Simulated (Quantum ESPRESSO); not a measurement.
# InP (F-43m): converging a phonon run, part 4 of 4

Aim: how the phonons of InP (F-43m) move with one setting, and at what cost.

Quantum ESPRESSO 7.5; DFT LDA, scalar-relativistic, plane waves, PseudoDojo norm-conserving pseudopotentials.

So far. Step 16 (Linear response at Γ, k mesh 12×12×12): The highest optical mode without the LO-TO term lies at 304.2 cm⁻¹, -0.0 from the run before. Step 18 (Zone-centre response, k mesh 14×14×14): The highest optical mode without the LO-TO term lies at 304.2 cm⁻¹, -0.0 from the run before. The relaxed cell has a = 5.823 Å (conventional setting).

The database entry behind the starting cell differs from later determinations by our own check (0.1 to 0.3 % short, probably kX units), so it need not match the best structure at ambient conditions.

### Step 19. Ground state, k mesh 16×16×16

Contents of scf.in:

```
&CONTROL
  calculation = 'scf'
  prefix      = 'x'
  outdir      = './tmp'
  pseudo_dir  = './pseudo'
  tprnfor     = .true.
  tstress     = .true.
/
&SYSTEM
  ibrav       = 2
  celldm(1)   = 11.0029994
  nat         = 2
  ntyp        = 2
  ecutwfc     = 77.0
  occupations = 'fixed'
  nbnd        = 11
/
&ELECTRONS
  conv_thr         = 1.0d-12
  mixing_beta      = 0.7
  electron_maxstep = 100
/
ATOMIC_SPECIES
 In    114.8180  In.upf
 P      30.9738  P.upf
ATOMIC_POSITIONS crystal
 In     0.000000000   0.000000000   0.000000000
 P      0.250000000   0.250000000   0.250000000
K_POINTS automatic
 16 16 16 0 0 0
```

The run is started by

```console
OMP_NUM_THREADS=1 mpirun -n 8 pw.x -nk 8 -in scf.in > scf.out
```

Log:

```text
[banners, grids, parts of the stress and lines that vanish by symmetry left out]
[banner, memory and clock lines left out]
Program PWSCF v.7.5

[...]
kinetic-energy cutoff     =      77.0000  Ry
     charge density cutoff     =     308.0000  Ry
     scf convergence threshold =      1.0E-12
[...]
Exchange-correlation= SLA  PW   NOGX NOGC
                           (   1   4   0   0   0   0   0)
[...]
24 Sym. Ops. (no inversion) found
[...]
number of k points=   145
[...]
End of self-consistent calculation
[...]
highest occupied, lowest unoccupied level (ev):     7.1375    7.7327
!    total energy              =    -146.43887683 Ry
[...]
convergence has been achieved in  10 iterations
[...]
atom    1 type  1   force =     0.00000000    0.00000000   -0.00000000
     atom    2 type  2   force =     0.00000000    0.00000000    0.00000000
     Total force =     0.000000     Total SCF correction =     0.000000
[...]
total   stress  (Ry/bohr**3)                   (kbar)     P=        0.06
[...]
XML data file, charge density, pseudopotentials, collected wavefunctions
```

It took 20 s on 8 MPI ranks of Arm Neoverse V1, shared host; 2.6 min of CPU time.

### Step 20. Linear response at Γ, k mesh 16×16×16

It starts from a fresh copy of the ground state of step 19.

Contents of ph.in:

```
phonons
&INPUTPH
  prefix = 'x'
  outdir = './tmp'
  fildyn = 's.dyn'
  tr2_ph = 1.0d-18
  epsil  = .true.
/
0.000000000000 0.000000000000 0.000000000000
```

The run is started by

```console
OMP_NUM_THREADS=1 mpirun -n 8 ph.x -nk 8 -in ph.in > ph.out
```

Log:

```text
[banners, grids, parts of the stress and lines that vanish by symmetry left out]
[banner, memory and clock lines left out]
Program PHONON v.7.5

[...]
Exchange-correlation= PW
                           (   1   4   0   0   0   0   0)
[...]
kinetic-energy cut-off    =      77.0000  Ry
     charge density cut-off    =     308.0000  Ry
     convergence threshold     =      1.0E-18
[...]
Exchange-correlation= PW
                           (   1   4   0   0   0   0   0)
[...]
q = (   0.0000000   0.0000000   0.0000000 )
     25 Sym.Ops. (with q -> -q+G )
     G cutoff =  944.5243  (  30467 G-vectors)     FFT grid: ( 45, 45, 45)
     number of k points=   145
[...]
Mode symmetry, T_d (-43m)  point group:
[...]
Dielectric constant
[...]
End of electric fields calculation
          Dielectric constant in cartesian axis
          (      12.113596095       0.000000000      -0.000000000 )
[...]
Ey  (       -0.00000        2.46298        0.00000 )
      Ez  (       -0.00000        0.00000        2.46298 )
           atom    2  P     Mean Z*:       -2.46832
      Ex  (       -2.46832       -0.00000       -0.00000 )
      Ey  (       -0.00000       -2.46832       -0.00000 )
      Ez  (       -0.00000       -0.00000       -2.46832 )
          Effective charges Sum: Mean:       -0.00533
[...]
Effective charges (d Force / dE) in cartesian axis with asr applied:
           atom    1  In    Mean Z*:        2.46565
[...]
atom    2  P     Mean Z*:       -2.46565
[...]
q = (    0.000000000   0.000000000   0.000000000 )
[...]
freq (    1) =       0.057023 [THz] =       1.902092 [cm-1]
     freq (    2) =       0.057023 [THz] =       1.902092 [cm-1]
     freq (    3) =       0.057023 [THz] =       1.902092 [cm-1]
     freq (    4) =       9.119550 [THz] =     304.195450 [cm-1]
     freq (    5) =       9.119550 [THz] =     304.195450 [cm-1]
     freq (    6) =       9.119550 [THz] =     304.195450 [cm-1]
[...]
Mode symmetry, T_d (-43m)  point group:
     freq (   1-   3) =          1.9  [cm-1]   --> T_2  G_15 P_4   I+R
     freq (   4-   6) =        304.2  [cm-1]   --> T_2  G_15 P_4   I+R
```

Run time: 8.3 min. Hardware: 8 MPI ranks.

The highest optical mode without the LO-TO term lies at 304.2 cm⁻¹, +0.0 from the run before.

### Step 21. The series together: k divisions

No sum rule. Series, by row:

```csv
k divisions (longest),mode 1 (cm⁻¹),mode 2 (cm⁻¹),mode 3 (cm⁻¹),mode 4 (cm⁻¹),mode 5 (cm⁻¹),mode 6 (cm⁻¹),mean ε∞,pressure (GPa),CPU time (s)
4,-0.88,-0.88,-0.88,305.9,305.9,305.9,73.11,0.19,268.1
6,1.74,1.74,1.74,304.5,304.5,304.5,28.35,-0.01,469.6
8,-1.17,-1.17,-1.17,304.3,304.3,304.3,18.13,-0.01,884.8
10,0.82,0.82,0.82,304.2,304.2,304.2,14.63,0,1308
12,1.67,1.67,1.67,304.2,304.2,304.2,13.17,0,1931
14,-0.95,-0.95,-0.95,304.2,304.2,304.2,12.47,0.01,2766
16,1.9,1.9,1.9,304.2,304.2,304.2,12.11,0.01,4117
```

Shifts of the modes along the series. Table of frequency less that of the tightest run, optical mode 1 by k divisions:

```csv
k divisions,"frequency less that of the tightest run, optical mode 1 (cm⁻¹)"
4.00,1.65
6.00,0.31
8.00,0.08
10.00,0.03
12.00,0.01
14.00,0
16.00,0
```

The optical modes lie up to 1.7 cm⁻¹ from the reference run of the series, and 0.00 cm⁻¹ in the run next to it. These are the frequencies of ph.x before the sum rule.

### Step 22. What came out

| Quantity | Value |
| --- | --- |
| space group after relaxation | F-43m |
| volume per atom | 24.7 Å³ |
| gap on the k-mesh | 0.595 eV |
| highest optical zone-centre mode (no LO-TO term) | 304.2 cm⁻¹ |
| highest mode moved by the LO-TO term (probably not converged in the k mesh) | 334.1 cm⁻¹ |
| mean high-frequency dielectric constant (probably not converged in the k mesh) | 13.2 |
| largest Born charge in size (third of the trace) (probably not converged in the k mesh) | 2.49 e |
| mean static dielectric constant (probably not converged in the k mesh) | 15.9 |
| imaginary optical modes at the zone centre (no q mesh in this session) | none |
| shift between the two tightest values of k divisions | 0 cm⁻¹ |

In words: The step to the tightest k divisions moves no mode (acoustic ones at Γ apart) by more than 0.05 cm⁻¹, and from k divisions 6 on these modes hold within 1 cm⁻¹ of the tightest run. Over the series in k divisions the highest listed mode runs from 304.2 to 305.9 cm⁻¹ and the CPU time spans a factor of 15. At the LDA level the optical modes of InP (F-43m) at the zone centre (no LO-TO term) lie at 304 cm⁻¹. Along the directions run, the highest mode that the macroscopic field moves lies at 334 cm⁻¹. Lattice motion raises the mean dielectric constant from 13.17 to 15.89. ε∞, the Born charges and what follows from them are probably not converged in the k mesh. The Lyddane-Sachs-Teller relation holds: (ωLO/ωTO)² is 1.21 and ε₀/ε∞ is 1.21. These are harmonic frequencies at zero temperature: anharmonic shifts and linewidths and thermal expansion are left out.

Computed beside measured:

```
             quantity  measured  LDA PseudoDojo norm-conserving, Quantum ESPRESSO
Raman mode, TO (cm⁻¹)     306.9                                      304 (-0.9 %)
```

Measured values from pmc:9331096 (2022).

How well it matches: The Raman mode is off by -0.9 %: good agreement. The grades are ours: good and fair within 3 and 7 % for the Raman mode. Zero-point motion and thermal expansion are not in the computed Raman mode. Limits of convergence are named above.

[Host names and launcher messages were left out of these logs when they were recorded.]

[Logs are printed without paths, hosts, clocks, repeated set-up lines and the standing remarks that a program may print on its own settings, such as how far it seeks lower states.]

[Hosts, paths, dates, database ids (printed as entryN), source tags and the programs' standing remarks are cut or masked in the printed files.]
